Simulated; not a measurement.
## Tuning the hybrid under G0W0: GaP (F-43m)

How do the start's gap and the G0W0 gap of GaP (F-43m) follow the exact-exchange fraction?

Method: G0W0 on a series of starts, plane waves, PAW.

**Experimental background.**

- Gap 2.25 ± 0.04 eV: optical gap from Tauc plot (fundamental, indirect); spectroscopic ellipsometry, Tauc-Lorentz fit and Tauc plot; 300 K; film (GaP layer on Si reference sample) on Si (“Assessment of GaPSb/Si tandem material association properties for photoelectrochemical cells”, 2020, arxiv:2002.02774).

Most raw output is cut from this account.

In doubt: masses and optical values from hybrid runs of this build are listed as unsure, which bears on the screening that GW takes from such a start.

### Step 1. The starting structure

The structure is cubic, space group F-43m (No. 216). Conventional cell: a = 5.451 Å, b = 5.451 Å, c = 5.451 Å, α = 90.00°, β = 90.00°, γ = 90.00°. Ga has 4 P at 2.36 Å nearest. Nearest to P lie 4 Ga at 2.36 Å. Farther neighbours are not listed.

The cell and positions come from the Crystallography Open Database and are kept as given unless a step says otherwise.

### Step 2. Start PBE

Now the one-shot GW correction: screening in the RPA, then the self-energy of the levels asked for. This step takes PAW set soft_1 files.

This step: G0W0 on PBE, plane waves, PAW; PAW set soft_1.

The input, input.yaml:

```yaml
crystal:
  lattice:
    - [0.0, 2.72525, 2.72525]
    - [2.72525, 0.0, 2.72525]
    - [2.72525, 2.72525, 0.0]
  atoms:
    - { symbol: Ga, position: [0.0, 0.0, 0.0] }
    - { symbol: P, position: [0.25, 0.25, 0.25] }
kpoints:
  mp_grid: { grid: [6, 6, 6] }
hamiltonian:
  xc: pbe
  pseudopotentials: { kind: paw, paw: { folder: soft_1 } }
scf:
  occupations: { method: fixed }
gw:
  n_empty_bands: 168
  ecut_chi: 150.0
  qp_bands: [v2, c2]
  qp_kpoints: band_edges
  screening: { model: contour_deformation }
```

On the command line:

```
dft run input.yaml --threads 3 --pin off --max-ram 92160MiB --backend cuda --events-out ev --progress --plain --runs-dir out --devices 1 --max-vram 13GiB
```

The job ended after 19 s (1 × NVIDIA H100 80GB HBM3 (shared by 6 runs) with 3 threads of AMD EPYC 7R13 (Zen 3), shared host; peak memory 1.1 GiB; 27 s of CPU time).

This step gave:

```
bands summed                                 : 177
RPA ε∞ on this mesh (eigenvalues)            : 12.16, 12.16, 12.16
plane waves in the screening matrix          : 169
q-points in the mesh                         : 216
G0W0 gap on the mesh                         : 2.160 eV
k of the valence top                         : 0, 0, 0
k of the conduction bottom                   : 0, -0.5, -0.5
starting gap on the mesh                     : 1.651 eV
Z at the valence top                         : 0.7650
Z at the conduction bottom                   : 0.7926
least direct G0W0 gap on the computed points : 2.673 eV
```

The gap on the mesh goes from 1.65 eV to 2.16 eV, a correction of +0.51 eV. Between the two edge states, bare exchange in place of the xc potential would open the gap by 5.43 eV, and correlation takes back 4.93 eV.

### Step 3. Start PBE with 15 % exact exchange

The share of exact exchange in the start is moved, to follow start and result together. These starts are built on PBE, whatever the semilocal base run was.

This step: G0W0 on PBE (exact-exchange fraction 0.15), plane waves, PAW; PAW set soft_1.

input.yaml, as its differences from that of step 2:

```diff
@@ -11,3 +11,3 @@
 hamiltonian:
-  xc: pbe
+  xc: { exchange: pbe, correlation: pbe, exx: { coeff: 0.15 } }
   pseudopotentials: { kind: paw, paw: { folder: soft_1 } }
```

Run time: 27 s. Hardware: 1 × NVIDIA H100 80GB HBM3 (shared by 6 runs) with 3 threads; peak memory 1.3 GiB; 34 s of CPU time.

This step gave:

```
bands summed                                 : 177
RPA ε∞ on this mesh (eigenvalues)            : 8.771, 8.771, 8.771
plane waves in the screening matrix          : 169
q-points in the mesh                         : 216
G0W0 gap on the mesh                         : 2.442 eV
k of the valence top                         : 0, 0, 0
k of the conduction bottom                   : 0, -0.5, -0.5
starting gap on the mesh                     : 2.423 eV
Z at the valence top                         : 0.7894
Z at the conduction bottom                   : 0.8136
least direct G0W0 gap on the computed points : 3.037 eV
```

Against the run with 6×6×6 mesh, 168 empty bands, screening to 150 eV, PAW set soft_1 files on PBE, the gap moves by +0.28 eV, while the start moved by +0.77 eV.

### Step 4. Start PBE with 20 % exact exchange

This step: G0W0 on PBE (exact-exchange fraction 0.2), plane waves, PAW; PAW set soft_1.

input.yaml, as its differences from that of step 3:

```diff
@@ -11,3 +11,3 @@
 hamiltonian:
-  xc: { exchange: pbe, correlation: pbe, exx: { coeff: 0.15 } }
+  xc: { exchange: pbe, correlation: pbe, exx: { coeff: 0.2 } }
   pseudopotentials: { kind: paw, paw: { folder: soft_1 } }
```

Elapsed: 28 s, on 1 × NVIDIA H100 80GB HBM3 (shared by 6 runs) with 3 threads; peak memory 1.3 GiB.

Numbers from this step:

- bands summed: 177
- RPA ε∞ on this mesh (eigenvalues): 8.035, 8.035, 8.035
- plane waves in the screening matrix: 169
- G0W0 gap on the mesh: 2.533 eV
- k of the valence top: 0, 0, 0
- k of the conduction bottom: 0, -0.5, -0.5
- starting gap on the mesh: 2.688 eV
- least direct G0W0 gap on the computed points: 3.156 eV

Against the run with 6×6×6 mesh, 168 empty bands, screening to 150 eV, PAW set soft_1 files on PBE with 15 % exact exchange, the gap moves by +0.09 eV, while the start moved by +0.27 eV.

### Step 5. Start PBE with 35 % exact exchange

This step: G0W0 on PBE (exact-exchange fraction 0.35), plane waves, PAW; PAW set soft_1.

input.yaml, as its differences from that of step 4:

```diff
@@ -11,3 +11,3 @@
 hamiltonian:
-  xc: { exchange: pbe, correlation: pbe, exx: { coeff: 0.2 } }
+  xc: { exchange: pbe, correlation: pbe, exx: { coeff: 0.35 } }
   pseudopotentials: { kind: paw, paw: { folder: soft_1 } }
```

It took 30 s on 1 × NVIDIA H100 80GB HBM3 (shared by 6 runs) with 3 threads; peak memory 1.3 GiB.

This step gave:

| Quantity | Value |
| --- | --- |
| bands summed | 177 |
| RPA ε∞ on this mesh (eigenvalues) | 6.439, 6.439, 6.439 |
| plane waves in the screening matrix | 169 |
| G0W0 gap on the mesh | 2.799 eV |
| k of the valence top | 0, 0, 0 |
| k of the conduction bottom | 0, -0.5, -0.5 |
| starting gap on the mesh | 3.503 eV |
| least direct G0W0 gap on the computed points | 3.504 eV |

Against the run with 6×6×6 mesh, 168 empty bands, screening to 150 eV, PAW set soft_1 files on PBE with 20 % exact exchange, the gap moves by +0.27 eV, while the start moved by +0.81 eV.

### Step 6. Start PBE with 50 % exact exchange

This step: G0W0 on PBE (exact-exchange fraction 0.5), plane waves, PAW; PAW set soft_1.

input.yaml, as its differences from that of step 5:

```diff
@@ -11,3 +11,3 @@
 hamiltonian:
-  xc: { exchange: pbe, correlation: pbe, exx: { coeff: 0.35 } }
+  xc: { exchange: pbe, correlation: pbe, exx: { coeff: 0.5 } }
   pseudopotentials: { kind: paw, paw: { folder: soft_1 } }
```

Run time: 32 s. Hardware: 1 × NVIDIA H100 80GB HBM3 (shared by 6 runs) with 3 threads; peak memory 1.3 GiB; 36 s of CPU time.

Numbers from this step:

- bands summed: 177
- RPA ε∞ on this mesh (eigenvalues): 5.396, 5.396, 5.396
- plane waves in the screening matrix: 169
- G0W0 gap on the mesh: 3.054 eV
- k of the valence top: 0, 0, 0
- k of the conduction bottom: 0, -0.5, -0.5
- starting gap on the mesh: 4.344 eV
- least direct G0W0 gap on the computed points: 3.840 eV

Against the run with 6×6×6 mesh, 168 empty bands, screening to 150 eV, PAW set soft_1 files on PBE with 35 % exact exchange, the gap moves by +0.26 eV, while the start moved by +0.84 eV.

### Step 7. Start PBE with 75 % exact exchange

This step: G0W0 on PBE (exact-exchange fraction 0.75), plane waves, PAW; PAW set soft_1.

input.yaml, as its differences from that of step 6:

```diff
@@ -11,3 +11,3 @@
 hamiltonian:
-  xc: { exchange: pbe, correlation: pbe, exx: { coeff: 0.5 } }
+  xc: { exchange: pbe, correlation: pbe, exx: { coeff: 0.75 } }
   pseudopotentials: { kind: paw, paw: { folder: soft_1 } }
```

The job ended after 31 s (1 × NVIDIA H100 80GB HBM3 (shared by 6 runs) with 3 threads; peak memory 1.4 GiB; 37 s of CPU time).

This step gave:

- bands summed: 177
- RPA ε∞ on this mesh (eigenvalues): 4.289, 4.289, 4.289
- plane waves in the screening matrix: 169
- G0W0 gap on the mesh: 3.456 eV
- k of the valence top: 0, 0, 0
- k of the conduction bottom: 0, -0.5, -0.5
- starting gap on the mesh: 5.797 eV
- least direct G0W0 gap on the computed points: 4.378 eV

Against the run with 6×6×6 mesh, 168 empty bands, screening to 150 eV, PAW set soft_1 files on PBE with 50 % exact exchange, the gap moves by +0.40 eV, while the start moved by +1.45 eV.

### Step 8. Start Hartree-Fock

This step: G0W0 on Hartree-Fock, plane waves, PAW; PAW set soft_1.

input.yaml, as its differences from that of step 7:

```diff
@@ -11,3 +11,3 @@
 hamiltonian:
-  xc: { exchange: pbe, correlation: pbe, exx: { coeff: 0.75 } }
+  xc: hf
   pseudopotentials: { kind: paw, paw: { folder: soft_1 } }
```

Elapsed: 33 s, on 1 × NVIDIA H100 80GB HBM3 (shared by 6 runs) with 3 threads; peak memory 1.4 GiB.

This step gave:

```yaml
bands_summed: 177
rpa_eps_infinity_on_this_mesh_eigenvalues: 3.513, 3.513, 3.513
plane_waves_in_the_screening_matrix: 169
g0w0_gap_on_the_mesh: 3.820 eV
k_of_the_valence_top: 0, 0, 0
k_of_the_conduction_bottom: 0, -0.5, -0.5
starting_gap_on_the_mesh: 7.608 eV
least_direct_g0w0_gap_on_the_computed_points: 4.875 eV
```

Against the run with 6×6×6 mesh, 168 empty bands, screening to 150 eV, PAW set soft_1 files on PBE with 75 % exact exchange, the gap moves by +0.36 eV, while the start moved by +1.81 eV.

### Step 9. The series

All with 6×6×6 mesh, 168 empty bands, screening to 150 eV, PAW set soft_1 files. The hybrids mix exact exchange into PBE; the row at zero is PBE, and that at one is Hartree-Fock, without correlation. Times are wall times on 1 × NVIDIA H100 80GB HBM3 (shared by 6 runs) with 3 threads of AMD EPYC 7R13 (Zen 3), shared host, good to a factor of about two.

```csv
exact-exchange fraction,starting gap (eV),G0W0 gap (eV),shift (eV),mean RPA ε∞,time
0,1.65,2.16,+0.51,12.16,19 s
0.15,2.42,2.44,+0.02,8.77,27 s
0.2,2.69,2.53,−0.16,8.04,28 s
0.35,3.50,2.80,−0.70,6.44,30 s
0.5,4.34,3.05,−1.29,5.40,32 s
0.75,5.80,3.46,−2.34,4.29,31 s
1,7.61,3.82,−3.79,3.51,33 s
```

How the two edges are built up, in eV (the quasiparticle level is the starting level plus Σx plus Σc less Vxc):

```csv
run,edge,start,Σx,Σc,Vxc,Z,QP
PBE,valence top,7.08,-17.15,1.16,-15.40,0.77,6.49
PBE,conduction bottom,8.73,-6.90,-3.77,-10.59,0.79,8.65
Hartree-Fock,valence top,5.00,-17.04,0.94,-17.00,0.87,5.91
Hartree-Fock,conduction bottom,12.61,-5.81,-2.90,-5.83,0.89,9.73
```

For a hybrid start, Vxc holds its share of exact exchange.

### Step 10. Summary of results

```yaml
pbe: start 1.65 eV, G0W0 2.16 eV
pbe_with_15_exact_exchange: start 2.42 eV, G0W0 2.44 eV
pbe_with_20_exact_exchange: start 2.69 eV, G0W0 2.53 eV
pbe_with_35_exact_exchange: start 3.50 eV, G0W0 2.80 eV
pbe_with_50_exact_exchange: start 4.34 eV, G0W0 3.05 eV
pbe_with_75_exact_exchange: start 5.80 eV, G0W0 3.46 eV
hartree_fock: start 7.61 eV, G0W0 3.82 eV
known_limits: not at the basis limit; no spin-orbit coupling
```

**Reading.** From 0 to 1 the starting gap changes by +5.96 eV and the G0W0 gap by +1.66 eV, while the mean ε∞ goes from 12.16 to 3.51. The correction changes sign near 0.16, where start and G0W0 agree at about 2.45 eV; one over ε∞ there is 0.12. Against experiment, by G0W0@PBE: the gap of 2.16 eV lies −0.09 eV from the measured 2.25 ± 0.04 eV (indirect, 300 K, on Si, 2020). The fundamental gap at the top of the series is 3.82 eV. These are gaps on a coarse mesh. The calculation has static nuclei and no excitons; a measured gap holds zero-point and thermal motion, which mostly lowers it. Bands and cutoff are finite, so the gap is not at the basis limit. The miss can reach some tenths of an eV and take either sign; the mesh is an error of its own. The program warns that the mesh is coarse for exact exchange, which bears on the hybrid start's gap. The many-body steps are scalar-relativistic: spin-orbit coupling is not in them.

[Paths, hosts, dates, memory and timing lines, banners, echoed tables and standing remarks are left out of the program output.]

[Logs are printed without paths, hosts, clocks, repeated set-up lines and the standing remarks that a program may print on its own settings, such as how far it seeks lower states.]

[Runs of the session that timed out or met a known fault of the program may be left out.]

[Cells called generated may have been cut or substituted from an entry of the Crystallography Open Database or the Materials Project.]

[Hosts, paths, dates, database ids (printed as entryN), source tags and the programs' standing remarks are cut or masked in the printed files.]
